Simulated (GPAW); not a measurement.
## KCl (Sylvite): changed settings of a GW run in GPAW

A base run on KCl (Sylvite), then changed inputs.

Calculated with GPAW 26.7.0; PBE and many-body steps on it, plane waves.

### 1. Set-up

It takes space group Fm-3m (No. 225, cubic). Conventional cell: a = 6.293 Å, b = 6.293 Å, c = 6.293 Å, α = 90.00°, β = 90.00°, γ = 90.00°. K has 6 Cl at 3.15 Å nearest. Cl has 6 K at 3.15 Å nearest. Farther neighbours and most contacts between anions are not listed.

As a file:

```cif
data_structure
_symmetry_space_group_name_H-M 'P 1'
_symmetry_Int_Tables_number 1
_cell_length_a 4.4498
_cell_length_b 4.4498
_cell_length_c 4.4498
_cell_angle_alpha 60.000
_cell_angle_beta 60.000
_cell_angle_gamma 60.000
_cell_volume 62.30
loop_
_atom_site_label
_atom_site_type_symbol
_atom_site_fract_x
_atom_site_fract_y
_atom_site_fract_z
_atom_site_occupancy
K1 K 0.00000 0.00000 0.00000 1
Cl2 Cl 0.50000 0.50000 0.50000 1
```

The cell and positions come from the Crystallography Open Database and are kept as given unless a step says otherwise.

### 2. Base

This step: GPAW 26.7.0; G0W0 on PBE, plane waves, PAW.

Now the one-shot GW correction: screening in the RPA, then the self-energy of the levels asked for.

Input file run.py:

```python
import json
import numpy as np
from gpaw.mpi import world
from gpaw.response.g0w0 import G0W0

gw = G0W0('full.gpw',
    filename='gw',
    kpts=[0],
    bands=(6, 10),
    ecut=150,
    nbands=259,
    integrate_gamma='WS',
    ppa=True)
gw.calculate()
res = {mode: {k: v for k, v in r.items() if k != 'sigma_eskwn'}
       for mode, r in gw.all_results.items()}

if world.rank == 0:
    with open('result.json', 'w') as f:
        json.dump(res, f, default=lambda x: x.tolist())
```

Started as:

```bash
> mpirun -n 4 gpaw python run.py
```

Numbers of over 12 decimals in the logs are rounded to 6 here.

What it wrote:

```text
Using integrator: PointIntegrator
FrequencyGridDescriptor(from 0.000+0.000j to 0.000+27.211j eV, 2 points)
Nonperiodic BCs:  [False False False]
Using integrator: PointIntegrator
FrequencyGridDescriptor(from 0.000+0.000j to 0.000+27.211j eV, 2 points)
Nonperiodic BCs:  [False False False]
  ___  _ _ _
 |   || | | |
 | | || | | |
 |__ ||_____|
 |___|

BZ k-points: Symmetries present (total): 48

  [... matrices ...]
64 k-points: 4 x 4 x 4 Monkhorst-Pack grid + [1/8,1/8,1/8]
8 k-points in the irreducible part of the Brillouin zone
       k-points in crystal coordinates                weights
   0:     0.00000000    0.00000000    0.00000000          1/64
   1:     0.25000000    0.25000000    0.00000000          6/64
   2:     0.25000000    0.25000000    0.25000000          8/64
   3:     0.50000000    0.25000000   -0.25000000          6/64
   4:     0.50000000    0.25000000    0.25000000         12/64
   5:     0.50000000    0.50000000    0.00000000          3/64
   6:     0.50000000    0.50000000    0.25000000         24/64
   7:     0.50000000    0.50000000    0.50000000          4/64

Distributing spins, k-points and bands (1 x 1 x 4) over 4 processes
Number of blocks: 1

Quasi particle states:
k-points (IBZ indices): [0]
Band range: (6, 10)
  [... matrices ...]
Computational parameters:
Plane wave cut-off: 150 eV
Number of bands: 259
Coulomb cutoff: None
Broadening: 0.1 eV

fxc modes: GW
Kernel: RPA
Using Godby-Needs plasmon-pole approximation:
  Fitting energy: i*E0, E0 = 1.000 Hartree
Summing all q:

Calculating screened Coulomb potential
No Coulomb truncation
FrequencyGridDescriptor(from 0.000+0.000j to 0.000+27.211j eV, 2 points)
Removing empty qpoint cache files...

Calculating chi0 body with:
    Ground state adapter containing:
    Number of spins: 1
    Number of kpoints: 64
    Number of irreducible kpoints: 8
    Number of completely occupied states: 8
    Number of partially occupied states: 8
    Occupied states memory: 1.6875 M / cpu

    Linear response parametrization:
    q_c: [0.0, 0.0, 0.0]
    Number of frequency points: 2
    Planewave cutoff: 150.0
    Number of bands: 259
    Number of planewaves: 259
    Broadening (eta): 1e-06
    comm.size: 4
    kncomm.size: 4
    blockcomm.size: 1

    Memory estimate of potentially large arrays:
        chi0_wGG: 2.047150 M / cpu
Integrating chi0 body.

Symmetries of q_c:
    Direct symmetries (Uq -> q): 48
    Indirect symmetries (TUq -> q): 0
In total 48 allowed symmetries.

  [... matrices ...]
8 groups of equivalent kpoints. 87.5% reduction.

Integral kind: response function
Integrating chi0 head and wings.

Symmetries of q_c:
    Direct symmetries (Uq -> q): 48
    Indirect symmetries (TUq -> q): 0
In total 48 allowed symmetries.

  [... matrices ...]
8 groups of equivalent kpoints. 87.5% reduction.

Integral kind: response function wings

Calculating chi0 body with:
    Ground state adapter containing:
    Number of spins: 1
    Number of kpoints: 64
    Number of irreducible kpoints: 8
    Number of completely occupied states: 8
    Number of partially occupied states: 8
    Occupied states memory: 1.6875 M / cpu

    Linear response parametrization:
[... the further q-points ...]

Results:
f:      Occupation numbers
eps:     KS-eigenvalues [eV]
vxc:     KS vxc [eV]
exx:     Exact exchange [eV]
sigma:   Self-energies [eV]
dsigma:  Self-energy derivatives
Z:       Renormalization factors
qp:      QP-energies [eV]

k-point 0 (0): (0.000, 0.000, 0.000)                GW
band       f     eps     vxc     exx   sigma  dsigma       Z      qp
                                                                   GW
   6   1.000  -0.329 -16.355 -20.768   1.793  -0.225   0.817  -2.468
   7   1.000  -0.329 -16.355 -20.768   1.793  -0.225   0.817  -2.467
   8   0.000   4.865  -7.907  -4.229  -2.922  -0.138   0.879   5.529
   9   0.000   8.030  -9.268  -4.312  -3.078  -0.143   0.875   9.674
```

Wall time 2.6 min (4 MPI ranks of Intel Xeon Platinum 8259CL at 2.50GHz (Skylake/Cascade Lake), shared host); peak memory 1.3 GiB; 10 min of CPU time.

This step gave:

| Item | Value |
| --- | --- |
| G0W0 gap on the points computed | 7.996 eV |
| least direct G0W0 gap on the computed points | 7.996 eV |
| Z at the valence top | 0.8166 |
| Z at the conduction bottom | 0.8787 |
| starting gap on the mesh | 5.194 eV |
| k of the valence top | 0, 0, 0 |
| k of the conduction bottom | 0, 0, 0 |

The gap on the mesh goes from 5.19 eV to 8.00 eV, a correction of +2.80 eV.

### 3. Wider window of levels

run.py, as its differences from that of step 2:

```diff
@@ -8,3 +8,3 @@
     kpts=[0],
-    bands=(6, 10),
+    bands=(2, 12),
     ecut=150,
```

Started as:

```bash
> mpirun -n 4 gpaw python run.py
```

What it wrote:

```text
Using integrator: PointIntegrator
FrequencyGridDescriptor(from 0.000+0.000j to 0.000+27.211j eV, 2 points)
Nonperiodic BCs:  [False False False]
Using integrator: PointIntegrator
FrequencyGridDescriptor(from 0.000+0.000j to 0.000+27.211j eV, 2 points)
Nonperiodic BCs:  [False False False]
  ___  _ _ _
 |   || | | |
 | | || | | |
 |__ ||_____|
 |___|

BZ k-points: Symmetries present (total): 48

  [... matrices ...]
64 k-points: 4 x 4 x 4 Monkhorst-Pack grid + [1/8,1/8,1/8]
8 k-points in the irreducible part of the Brillouin zone
       k-points in crystal coordinates                weights
   0:     0.00000000    0.00000000    0.00000000          1/64
   1:     0.25000000    0.25000000    0.00000000          6/64
   2:     0.25000000    0.25000000    0.25000000          8/64
[...]
6:     0.50000000    0.50000000    0.25000000         24/64
   7:     0.50000000    0.50000000    0.50000000          4/64

Distributing spins, k-points and bands (1 x 1 x 10) over 4 processes
Number of blocks: 1

Quasi particle states:
k-points (IBZ indices): [0]
Band range: (2, 12)
  [... matrices ...]
Computational parameters:
Plane wave cut-off: 150 eV
Number of bands: 259
Coulomb cutoff: None
Broadening: 0.1 eV

fxc modes: GW
Kernel: RPA
Using Godby-Needs plasmon-pole approximation:
  Fitting energy: i*E0, E0 = 1.000 Hartree
Summing all q:

Calculating screened Coulomb potential
No Coulomb truncation
FrequencyGridDescriptor(from 0.000+0.000j to 0.000+27.211j eV, 2 points)
Removing empty qpoint cache files...

Calculating chi0 body with:
    Ground state adapter containing:
    Number of spins: 1
    Number of kpoints: 64
    Number of irreducible kpoints: 8
    Number of completely occupied states: 8
    Number of partially occupied states: 8
    Occupied states memory: 1.6875 M / cpu

    Linear response parametrization:
    q_c: [0.0, 0.0, 0.0]
    Number of frequency points: 2
    Planewave cutoff: 150.0
    Number of bands: 259
    Number of planewaves: 259
    Broadening (eta): 1e-06
    comm.size: 4
    kncomm.size: 4
    blockcomm.size: 1

    Memory estimate of potentially large arrays:
        chi0_wGG: 2.047150 M / cpu
Integrating chi0 body.

Symmetries of q_c:
    Direct symmetries (Uq -> q): 48
    Indirect symmetries (TUq -> q): 0
In total 48 allowed symmetries.

  [... matrices ...]
8 groups of equivalent kpoints. 87.5% reduction.

Integral kind: response function
Integrating chi0 head and wings.

Symmetries of q_c:
    Direct symmetries (Uq -> q): 48
    Indirect symmetries (TUq -> q): 0
In total 48 allowed symmetries.

  [... matrices ...]
8 groups of equivalent kpoints. 87.5% reduction.

Integral kind: response function wings

Calculating chi0 body with:
    Ground state adapter containing:
    Number of spins: 1
    Number of kpoints: 64
    Number of irreducible kpoints: 8
    Number of completely occupied states: 8
    Number of partially occupied states: 8
    Occupied states memory: 1.6875 M / cpu

    Linear response parametrization:
[... the further q-points ...]

Results:
f:      Occupation numbers
eps:     KS-eigenvalues [eV]
vxc:     KS vxc [eV]
exx:     Exact exchange [eV]
sigma:   Self-energies [eV]
dsigma:  Self-energy derivatives
Z:       Renormalization factors
qp:      QP-energies [eV]

k-point 0 (0): (0.000, 0.000, 0.000)                GW
band       f     eps     vxc     exx   sigma  dsigma       Z      qp
                                                                   GW
   2   1.000 -10.991 -21.064 -27.928   2.866  -0.176   0.850 -14.390
   3   1.000 -10.991 -21.064 -27.928   2.866  -0.176   0.850 -14.390
   4   1.000 -10.991 -21.064 -27.928   2.866  -0.177   0.850 -14.389
[...]
10   0.000   8.030  -9.268  -4.312  -3.078  -0.143   0.875   9.674
  11   0.000   8.030  -9.268  -4.312  -3.078  -0.143   0.875   9.674
```

Wall time 3.6 min (4 MPI ranks); peak memory 1.3 GiB.

This step gave:

```
G0W0 gap on the points computed              : 7.996 eV
least direct G0W0 gap on the computed points : 7.996 eV
Z at the valence top                         : 0.8166
Z at the conduction bottom                   : 0.8787
starting gap on the mesh                     : 5.194 eV
k of the valence top                         : 0, 0, 0
k of the conduction bottom                   : 0, 0, 0
```

Against G0W0 in GPAW (4×4×4 mesh, 259 bands, screening to 150 eV, Godby-Needs plasmon pole), the gap moves by +0.000 eV.

### 4. Fewer bands

run.py, as its differences from that of step 3:

```diff
@@ -8,5 +8,5 @@
     kpts=[0],
-    bands=(2, 12),
+    bands=(6, 10),
     ecut=150,
-    nbands=259,
+    nbands=18,
     integrate_gamma='WS',
```

Started as:

```bash
> mpirun -n 4 gpaw python run.py
```

What it wrote:

```text
Using integrator: PointIntegrator
FrequencyGridDescriptor(from 0.000+0.000j to 0.000+27.211j eV, 2 points)
Nonperiodic BCs:  [False False False]
Using integrator: PointIntegrator
FrequencyGridDescriptor(from 0.000+0.000j to 0.000+27.211j eV, 2 points)
Nonperiodic BCs:  [False False False]
  ___  _ _ _
 |   || | | |
 | | || | | |
 |__ ||_____|
 |___|

BZ k-points: Symmetries present (total): 48

  [... matrices ...]
64 k-points: 4 x 4 x 4 Monkhorst-Pack grid + [1/8,1/8,1/8]
8 k-points in the irreducible part of the Brillouin zone
       k-points in crystal coordinates                weights
   0:     0.00000000    0.00000000    0.00000000          1/64
   1:     0.25000000    0.25000000    0.00000000          6/64
   2:     0.25000000    0.25000000    0.25000000          8/64
[...]
6:     0.50000000    0.50000000    0.25000000         24/64
   7:     0.50000000    0.50000000    0.50000000          4/64

Distributing spins, k-points and bands (1 x 1 x 4) over 4 processes
Number of blocks: 1

Quasi particle states:
k-points (IBZ indices): [0]
Band range: (6, 10)
  [... matrices ...]
Computational parameters:
Plane wave cut-off: 150 eV
Number of bands: 18
Coulomb cutoff: None
Broadening: 0.1 eV

fxc modes: GW
Kernel: RPA
Using Godby-Needs plasmon-pole approximation:
  Fitting energy: i*E0, E0 = 1.000 Hartree
Summing all q:

Calculating screened Coulomb potential
No Coulomb truncation
FrequencyGridDescriptor(from 0.000+0.000j to 0.000+27.211j eV, 2 points)
Removing empty qpoint cache files...

Calculating chi0 body with:
    Ground state adapter containing:
    Number of spins: 1
    Number of kpoints: 64
    Number of irreducible kpoints: 8
    Number of completely occupied states: 8
    Number of partially occupied states: 8
    Occupied states memory: 1.6875 M / cpu

    Linear response parametrization:
    q_c: [0.0, 0.0, 0.0]
    Number of frequency points: 2
    Planewave cutoff: 150.0
    Number of bands: 18
    Number of planewaves: 259
    Broadening (eta): 1e-06
    comm.size: 4
    kncomm.size: 4
    blockcomm.size: 1

    Memory estimate of potentially large arrays:
        chi0_wGG: 2.047150 M / cpu
Integrating chi0 body.

Symmetries of q_c:
    Direct symmetries (Uq -> q): 48
    Indirect symmetries (TUq -> q): 0
In total 48 allowed symmetries.

  [... matrices ...]
8 groups of equivalent kpoints. 87.5% reduction.

Integral kind: response function
Integrating chi0 head and wings.

Symmetries of q_c:
    Direct symmetries (Uq -> q): 48
    Indirect symmetries (TUq -> q): 0
In total 48 allowed symmetries.

  [... matrices ...]
8 groups of equivalent kpoints. 87.5% reduction.

Integral kind: response function wings

Calculating chi0 body with:
    Ground state adapter containing:
    Number of spins: 1
    Number of kpoints: 64
    Number of irreducible kpoints: 8
    Number of completely occupied states: 8
    Number of partially occupied states: 8
    Occupied states memory: 1.6875 M / cpu

    Linear response parametrization:
[... the further q-points ...]

Results:
f:      Occupation numbers
eps:     KS-eigenvalues [eV]
vxc:     KS vxc [eV]
exx:     Exact exchange [eV]
sigma:   Self-energies [eV]
dsigma:  Self-energy derivatives
Z:       Renormalization factors
qp:      QP-energies [eV]

k-point 0 (0): (0.000, 0.000, 0.000)                GW
band       f     eps     vxc     exx   sigma  dsigma       Z      qp
                                                                   GW
   6   1.000  -0.329 -16.355 -20.768   3.014  -0.201   0.833  -1.493
   7   1.000  -0.329 -16.355 -20.768   3.016  -0.201   0.833  -1.492
   8   0.000   4.865  -7.907  -4.229  -2.024  -0.122   0.891   6.339
   9   0.000   8.030  -9.268  -4.312  -1.800  -0.119   0.894  10.852
```

Run time: 19 s. Hardware: 4 MPI ranks; peak memory 1 GiB.

This step gave:

```
G0W0 gap on the points computed              : 7.831 eV
least direct G0W0 gap on the computed points : 7.831 eV
Z at the valence top                         : 0.8328
Z at the conduction bottom                   : 0.8915
starting gap on the mesh                     : 5.194 eV
k of the valence top                         : 0, 0, 0
k of the conduction bottom                   : 0, 0, 0
```

### 5. Fit frequency of the plasmon pole

run.py, as its differences from that of step 4:

```diff
@@ -10,5 +10,6 @@
     ecut=150,
-    nbands=18,
+    nbands=259,
     integrate_gamma='WS',
-    ppa=True)
+    ppa=True,
+    E0=15.0)
 gw.calculate()
```

Started as:

```bash
> mpirun -n 4 gpaw python run.py
```

What it wrote:

```text
Using integrator: PointIntegrator
FrequencyGridDescriptor(from 0.000+0.000j to 0.000+15.000j eV, 2 points)
Nonperiodic BCs:  [False False False]
Using integrator: PointIntegrator
FrequencyGridDescriptor(from 0.000+0.000j to 0.000+15.000j eV, 2 points)
Nonperiodic BCs:  [False False False]
  ___  _ _ _
 |   || | | |
 | | || | | |
 |__ ||_____|
 |___|

BZ k-points: Symmetries present (total): 48

  [... matrices ...]
64 k-points: 4 x 4 x 4 Monkhorst-Pack grid + [1/8,1/8,1/8]
8 k-points in the irreducible part of the Brillouin zone
[...]
Results:
f:      Occupation numbers
eps:     KS-eigenvalues [eV]
vxc:     KS vxc [eV]
exx:     Exact exchange [eV]
sigma:   Self-energies [eV]
dsigma:  Self-energy derivatives
Z:       Renormalization factors
qp:      QP-energies [eV]

k-point 0 (0): (0.000, 0.000, 0.000)                GW
band       f     eps     vxc     exx   sigma  dsigma       Z      qp
                                                                   GW
   6   1.000  -0.329 -16.355 -20.768   1.856  -0.240   0.806  -2.390
   7   1.000  -0.329 -16.355 -20.768   1.856  -0.240   0.806  -2.390
   8   0.000   4.865  -7.907  -4.229  -2.872  -0.149   0.870   5.566
   9   0.000   8.030  -9.268  -4.312  -3.016  -0.156   0.865   9.709
```

The job ended after 2.1 min (4 MPI ranks; peak memory 1.3 GiB; 8.2 min of CPU time).

This step gave:

| Item | Value |
| --- | --- |
| G0W0 gap on the points computed | 7.957 eV |
| least direct G0W0 gap on the computed points | 7.957 eV |
| starting gap on the mesh | 5.194 eV |
| k of the valence top | 0, 0, 0 |
| k of the conduction bottom | 0, 0, 0 |

Against G0W0 in GPAW (4×4×4 mesh, 259 bands, screening to 150 eV, Godby-Needs plasmon pole), the gap moves by −0.040 eV.

### 6. Low response cutoff

run.py, as its differences from that of step 5:

```diff
@@ -9,7 +9,6 @@
     bands=(6, 10),
-    ecut=150,
+    ecut=10,
     nbands=259,
     integrate_gamma='WS',
-    ppa=True,
-    E0=15.0)
+    ppa=True)
 gw.calculate()
```

Started as:

```bash
> mpirun -n 4 gpaw python run.py
```

What it wrote:

```text
Using integrator: PointIntegrator
FrequencyGridDescriptor(from 0.000+0.000j to 0.000+27.211j eV, 2 points)
Nonperiodic BCs:  [False False False]
Using integrator: PointIntegrator
FrequencyGridDescriptor(from 0.000+0.000j to 0.000+27.211j eV, 2 points)
Nonperiodic BCs:  [False False False]
  ___  _ _ _
 |   || | | |
 | | || | | |
 |__ ||_____|
 |___|

BZ k-points: Symmetries present (total): 48

  [... matrices ...]
64 k-points: 4 x 4 x 4 Monkhorst-Pack grid + [1/8,1/8,1/8]
8 k-points in the irreducible part of the Brillouin zone
       k-points in crystal coordinates                weights
   0:     0.00000000    0.00000000    0.00000000          1/64
   1:     0.25000000    0.25000000    0.00000000          6/64
   2:     0.25000000    0.25000000    0.25000000          8/64
[...]
6:     0.50000000    0.50000000    0.25000000         24/64
   7:     0.50000000    0.50000000    0.50000000          4/64

Distributing spins, k-points and bands (1 x 1 x 4) over 4 processes
Number of blocks: 1

Quasi particle states:
k-points (IBZ indices): [0]
Band range: (6, 10)
  [... matrices ...]
Computational parameters:
Plane wave cut-off: 10 eV
Number of bands: 259
Coulomb cutoff: None
Broadening: 0.1 eV

fxc modes: GW
Kernel: RPA
Using Godby-Needs plasmon-pole approximation:
  Fitting energy: i*E0, E0 = 1.000 Hartree
Summing all q:

Calculating screened Coulomb potential
No Coulomb truncation
FrequencyGridDescriptor(from 0.000+0.000j to 0.000+27.211j eV, 2 points)
Removing empty qpoint cache files...

Calculating chi0 body with:
    Ground state adapter containing:
    Number of spins: 1
    Number of kpoints: 64
    Number of irreducible kpoints: 8
    Number of completely occupied states: 8
    Number of partially occupied states: 8
    Occupied states memory: 1.6875 M / cpu

    Linear response parametrization:
    q_c: [0.0, 0.0, 0.0]
    Number of frequency points: 2
    Planewave cutoff: 10.0
    Number of bands: 259
    Number of planewaves: 1
    Broadening (eta): 1e-06
    comm.size: 4
    kncomm.size: 4
    blockcomm.size: 1

    Memory estimate of potentially large arrays:
        chi0_wGG: 3.0517578125e-05 M / cpu
Integrating chi0 body.

Symmetries of q_c:
    Direct symmetries (Uq -> q): 48
    Indirect symmetries (TUq -> q): 0
In total 48 allowed symmetries.

  [... matrices ...]
8 groups of equivalent kpoints. 87.5% reduction.

Integral kind: response function
Integrating chi0 head and wings.

Symmetries of q_c:
    Direct symmetries (Uq -> q): 48
    Indirect symmetries (TUq -> q): 0
In total 48 allowed symmetries.

  [... matrices ...]
8 groups of equivalent kpoints. 87.5% reduction.

Integral kind: response function wings

Calculating chi0 body with:
    Ground state adapter containing:
    Number of spins: 1
    Number of kpoints: 64
    Number of irreducible kpoints: 8
    Number of completely occupied states: 8
    Number of partially occupied states: 8
    Occupied states memory: 1.6875 M / cpu

    Linear response parametrization:
    q_c: [0.25, 0.25, 0.0]
[... the further q-points ...]

Results:
f:      Occupation numbers
eps:     KS-eigenvalues [eV]
vxc:     KS vxc [eV]
exx:     Exact exchange [eV]
sigma:   Self-energies [eV]
dsigma:  Self-energy derivatives
Z:       Renormalization factors
qp:      QP-energies [eV]

k-point 0 (0): (0.000, 0.000, 0.000)                GW
band       f     eps     vxc     exx   sigma  dsigma       Z      qp
                                                                   GW
   6   1.000  -0.329 -16.355 -20.768   2.272  -0.141   0.876  -2.204
   7   1.000  -0.329 -16.355 -20.768   2.272  -0.141   0.876  -2.204
   8   0.000   4.865  -7.907  -4.229  -2.766  -0.135   0.881   5.668
   9   0.000   8.030  -9.268  -4.312  -2.824  -0.138   0.879   9.904
```

The job ended after 67 s (4 MPI ranks; peak memory 1.3 GiB).

This step gave:

| Quantity | Value |
| --- | --- |
| G0W0 gap on the points computed | 7.872 eV |
| least direct G0W0 gap on the computed points | 7.872 eV |
| Z at the valence top | 0.8763 |
| Z at the conduction bottom | 0.8809 |
| starting gap on the mesh | 5.194 eV |
| k of the valence top | 0, 0, 0 |
| k of the conduction bottom | 0, 0, 0 |

(Continued in part 2 of 2.)

[Paths, hosts, dates, memory and timing lines, banners, echoed tables and standing remarks are left out of the program output.]

[Logs are printed without paths, hosts, clocks, repeated set-up lines and the standing remarks that a program may print on its own settings, such as how far it seeks lower states.]

[Runs of the session that timed out or met a known fault of the program may be left out.]

[Hosts, paths, dates, database ids (printed as entryN), source tags and the programs' standing remarks are cut or masked in the printed files.]
